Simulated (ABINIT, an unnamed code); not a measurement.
# Converging GW for CsI (Pm-3m) in ABINIT, part 2 of 2

Wanted: a converged G0W0 gap of CsI (Pm-3m), or an estimate of the limit.

ABINIT 10.8.3.22 (patched build); LDA and many-body steps on it, plane waves. Known limits of the many-body steps: not at the basis limit; no spin-orbit coupling; coarse k mesh.

So far. Step 3 (Screening, 2×2×2 mesh, 27 bands, screening to 62.6 eV): Local fields lower ε∞ by 16 %. On a Γ-centred mesh this coarse the value itself is usually too large, while a short band sum pulls it down. Step 4 (27 bands, 62.6 eV): The gap on the mesh goes from 3.52 eV to 5.38 eV, a correction of +1.86 eV.

### Step 6. 71 bands, 114.3 eV

This step: G0W0 on LDA, plane waves, norm-conserving pseudopotentials.

File run.abi:

```
acell 3*1.0 Angstrom
rprim 
  4.566700000000 0.000000000000 0.000000000000
  0.000000000000 4.566700000000 0.000000000000
  0.000000000000 0.000000000000 4.566700000000
ntypat 2
znucl 55 53
natom 2
typat 1 2
xred 
  0.000000000000 0.000000000000 0.000000000000
  0.500000000000 0.500000000000 0.500000000000
pp_dirpath "pseudos"
pseudos "Cs.upf, I.upf"
ecut 31
ngkpt 2 2 2
nshiftk 1
shiftk 0 0 0
kptopt 1
chksymbreak 0
istwfk *1
occopt 1
irdwfk 1
optdriver 4
nband 71
gwcalctyp 0
ecutsigx 31
symsigma 1
nkptgw 2
kptgw 
  0.5000000000 0.5000000000 0.0000000000
  0.0000000000 0.0000000000 0.0000000000
bdgw 
  6 10
  6 11
ecuteps 4.2
irdscr 1
ppmodel 1
indata_prefix "in"
outdata_prefix "out"
tmpdata_prefix "tmp"
```

Command:

```console
abinit run.abi > log
```

Numbers of over 12 decimals in the logs are rounded to 6 here.

Log:

```text
.Version 10.8.3.22 of ABINIT. v10.8.2 released Aug 2026.

 Symmetries : space group Pm -3 m (#221); Bravais cP (primitive cubic)
[... echo of the input left out ...]
== DATASET  1 ==================================================================
-   mpi_nproc: 1, omp_nthreads: -1 (-1 if OMP is not activated)

--- !DatasetInfo
iteration_state: {dtset: 1, }
dimensions: {natom: 2, nkpt: 4, mband: 71, nsppol: 1, nspinor: 1, nspden: 1, mpw: 5400, }
cutoff_energies: {ecut:  31.0, pawecutdg:  -1.0, }
electrons: {nelect:   1.60000000E+01, charge:   0.00000000E+00, occopt:   1.00000000E+00, tsmear:   1.00000000E-02, }

 SIGMA: Calculation of the GW corrections

 Based on a program developped by R.W. Godby, V. Olevano, G. Onida, and L. Reining.
 Incorporated in ABINIT by V. Olevano, G.-M. Rignanese, and M. Torrent.
.Using double precision arithmetic ; gwpc =  8

[... cell and pseudopotentials left out ...]
--------------------------------------------------------------------------------

 ==== K-mesh for the wavefunctions ====
 Number of points in the irreducible wedge :     4
[... list of points left out ...]
 Together with 48 symmetry operations and time-reversal symmetry
 yields     8 points in the full Brillouin Zone.

 ==== Q-mesh for screening function ====
 Number of points in the irreducible wedge :     4
[... list of points left out ...]
 Together with 48 symmetry operations and time-reversal symmetry
 yields     8 points in the full Brillouin Zone.

 vcoul_init : cutoff-mode = AUXILIARY_FUNCTION
 q-points for optical limit:   1
     1)      0.000010    0.000020    0.000030
 setmesh: FFT mesh size selected  =    45x   45x   45
          total number of points  =        91125

 Number of electrons calculated from density =   16.0000; Expected =   16.0000
[...]
number of omega for Sigma on real axis              0
 max omega for Sigma on real axis  [eV]           0.00
 zcut for avoiding poles [eV]                     0.10

 EPSILON^-1 parameters (SCR file):
 dimension of the eps^-1 matrix on file            251
 dimension of the eps^-1 matrix used               251
 number of plane-waves for wavefunctions          5257
 number of bands                                    71
 number of q-points in IBZ                           4
 number of frequencies                               2
 number of real frequencies                          1
 number of imag frequencies                          1

 matrix elements of self-energy operator (all in [eV])

 Perturbative Calculation

--- !SelfEnergy_ee
iteration_state: {dtset: 1, }
kpoint     : [   0.500,    0.500,    0.000, ]
spin       : 1
KS_gap     :    4.002
QP_gap     :    5.771
Delta_QP_KS:    1.769
data: !SigmaeeData |
     Band     E0 <VxcDFT>   SigX SigC(E0)      Z dSigC/dE  Sig(E)    E-E0       E
        6   0.350 -10.663 -13.698   1.959   0.800  -0.250 -11.524  -0.860  -0.510
        7   0.350 -10.663 -13.698   1.959   0.800  -0.250 -11.524  -0.860  -0.510
        8   1.222 -11.107 -14.121   2.022   0.800  -0.250 -11.901  -0.793   0.428
[...]
--- !SelfEnergy_ee
iteration_state: {dtset: 1, }
kpoint     : [   0.000,    0.000,    0.000, ]
spin       : 1
KS_gap     :    3.612
QP_gap     :    5.452
Delta_QP_KS:    1.840
data: !SigmaeeData |
     Band     E0 <VxcDFT>   SigX SigC(E0)      Z dSigC/dE  Sig(E)    E-E0       E
[...]
10   5.209  -7.250  -3.012  -3.063   0.831  -0.203  -6.273   0.977   6.186
       11   5.209  -7.250  -3.012  -3.063   0.831  -0.203  -6.273   0.977   6.186

== END DATASET(S) ==============================================================
================================================================================

 -outvars: echo values of variables after computation  --------
           etotal      0.0000000000E+00
            nband          71
             nkpt           4
          spgroup         221
 [... the other variables as echoed above ...]

 Calculation completed.
```

This step gave:

```
G0W0 gap on the points computed              : 5.36 eV
starting gap on the mesh                     : 3.524 eV
k of the valence top                         : 0.5, 0.5, 0
k of the conduction bottom                   : 0, 0, 0
Z at the valence top                         : 0.8
Z at the conduction bottom                   : 0.836
least direct G0W0 gap on the computed points : 5.452 eV
```

Against G0W0 in ABINIT (2×2×2 mesh, 27 bands, screening to 62.6 eV, Godby-Needs plasmon pole), the gap moves by −0.024 eV.

### Step 7. Screening, 2×2×2 mesh, 162 bands, screening to 176.9 eV

This step: RPA screening on LDA, plane waves, norm-conserving pseudopotentials.

run.abi: that of step 6 with these lines changed.

```diff
@@ -23,17 +23,8 @@
 irdwfk 1
-optdriver 4
-nband 71
-gwcalctyp 0
-ecutsigx 31
-symsigma 1
-nkptgw 2
-kptgw 
-  0.5000000000 0.5000000000 0.0000000000
-  0.0000000000 0.0000000000 0.0000000000
-bdgw 
-  6 10
-  6 11
-ecuteps 4.2
-irdscr 1
-ppmodel 1
+optdriver 3
+nband 162
+ecuteps 6.5
+inclvkb 2
+awtr 1
+symchi 1
 indata_prefix "in"
```

Command:

```console
abinit run.abi > log
```

Log:

```text
.Version 10.8.3.22 of ABINIT. v10.8.2 released Aug 2026.

 Symmetries : space group Pm -3 m (#221); Bravais cP (primitive cubic)
[... echo of the input left out ...]
== DATASET  1 ==================================================================
-   mpi_nproc: 1, omp_nthreads: -1 (-1 if OMP is not activated)

--- !DatasetInfo
iteration_state: {dtset: 1, }
dimensions: {natom: 2, nkpt: 4, mband: 162, nsppol: 1, nspinor: 1, nspden: 1, mpw: 5400, }
cutoff_energies: {ecut:  31.0, pawecutdg:  -1.0, }
[...]
--------------------------------------------------------------------------------
[... chi0 elements left out ...]
 For q-point:  0.000010 0.000020 0.000030
  dielectric constant =   4.1979
  dielectric constant without local fields =   5.0178

  Average fulfillment of the sum rule on Im[epsilon] for q-point    1 :     94.67  [%]
[... wings left out ...]
  q-point number  2        q = ( 0.500000, 0.000000, 0.000000) [r.l.u.]
--------------------------------------------------------------------------------
[... chi0 elements left out ...]
  Average fulfillment of the sum rule on Im[epsilon] for q-point    2 :    100.66  [%]

 [... 2 further q-points ...]
```

This step gave:

- ε∞ with local fields, on this mesh, along the program's q direction: 4.198
- the same without local fields: 5.018
- plasma frequency: 15.22 eV
- plane waves in the screening matrix: 485

### Step 8. 162 bands, 176.9 eV

This step: G0W0 on LDA, plane waves, norm-conserving pseudopotentials.

run.abi: that of step 7 with these lines changed.

```diff
@@ -23,8 +23,17 @@
 irdwfk 1
-optdriver 3
+optdriver 4
 nband 162
+gwcalctyp 0
+ecutsigx 31
+symsigma 1
+nkptgw 2
+kptgw 
+  0.5000000000 0.5000000000 0.0000000000
+  0.0000000000 0.0000000000 0.0000000000
+bdgw 
+  6 10
+  6 11
 ecuteps 6.5
-inclvkb 2
-awtr 1
-symchi 1
+irdscr 1
+ppmodel 1
 indata_prefix "in"
```

Command:

```console
abinit run.abi > log
```

Log:

```text
.Version 10.8.3.22 of ABINIT. v10.8.2 released Aug 2026.

 Symmetries : space group Pm -3 m (#221); Bravais cP (primitive cubic)
[... echo of the input left out ...]
== DATASET  1 ==================================================================
-   mpi_nproc: 1, omp_nthreads: -1 (-1 if OMP is not activated)

--- !DatasetInfo
iteration_state: {dtset: 1, }
dimensions: {natom: 2, nkpt: 4, mband: 162, nsppol: 1, nspinor: 1, nspden: 1, mpw: 5400, }
cutoff_energies: {ecut:  31.0, pawecutdg:  -1.0, }
[...]
Band     E0 <VxcDFT>   SigX SigC(E0)      Z dSigC/dE  Sig(E)    E-E0       E
[...]
10   5.209  -7.250  -3.012  -3.253   0.830  -0.205  -6.432   0.817   6.027
       11   5.209  -7.250  -3.012  -3.253   0.830  -0.205  -6.432   0.817   6.027

== END DATASET(S) ==============================================================
================================================================================

 -outvars: echo values of variables after computation  --------
           etotal      0.0000000000E+00
            nband         162
             nkpt           4
          spgroup         221
 [... the other variables as echoed above ...]

 Calculation completed.
```

Numbers from this step:

```yaml
g0w0_gap_on_the_points_computed: 5.493 eV
starting_gap_on_the_mesh: 3.524 eV
k_of_the_valence_top: 0.5, 0.5, 0
k_of_the_conduction_bottom: 0, 0, 0
least_direct_g0w0_gap_on_the_computed_points: 5.582 eV
```

Against G0W0 in ABINIT (2×2×2 mesh, 71 bands, screening to 114.3 eV, Godby-Needs plasmon pole), the gap moves by +0.133 eV.

### Step 9. Side by side

| run | mesh | bands | screening cutoff (eV) | DFT gap (eV) | gap on the mesh (eV) | direct (eV) | ε∞ used |
| --- | --- | --- | --- | --- | --- | --- | --- |
| 27 bands, 62.6 eV | 2×2×2 | 27 | 62.6 | 3.524 | 5.384 | 5.476 | 4.19 |
| 71 bands, 114.3 eV | 2×2×2 | 71 | 114.3 | 3.524 | 5.360 | 5.452 | 4.20 |
| 162 bands, 176.9 eV | 2×2×2 | 162 | 176.9 | 3.524 | 5.493 | 5.582 | 4.20 |

### Step 10. Results

```
27 bands, 62.6 eV   : 5.384 eV
71 bands, 114.3 eV  : 5.360 eV
162 bands, 176.9 eV : 5.493 eV
known limits        : not at the basis limit; no spin-orbit coupling; coarse k mesh
```

What this shows: From the first rung to the last the gap moves by +0.11 eV. The gap turns back along the series, so no limit is drawn from it. In the G0W0 runs levels were corrected at 2 k points alone, so a gap called «on the mesh» is the least over those, and an edge elsewhere would be missed. The 2×2×2 mesh is coarse for this cell, which bears on the long-range parts of exchange and screening. The many-body steps are scalar-relativistic: spin-orbit coupling is not in them.

[Paths, hosts, dates, memory and timing lines, banners, echoed tables and standing remarks are left out of the program output.]

[Logs are printed without paths, hosts, clocks, repeated set-up lines and the standing remarks that a program may print on its own settings, such as how far it seeks lower states.]

[Runs of the session that timed out or met a known fault of the program may be left out.]

[Hosts, paths, dates, database ids (printed as entryN), source tags and the programs' standing remarks are cut or masked in the printed files.]

[G0W0 gaps are taken among the corrected bands and points alone; a level outside them can change the order at an edge.]

[Where the unnamed code stands beside ABINIT at settings called matched, ABINIT's density can come from a denser mesh and the files from another edition; pairs whose starting gaps differed by over 0.03 eV were left out, so agreement reads better than it is.]
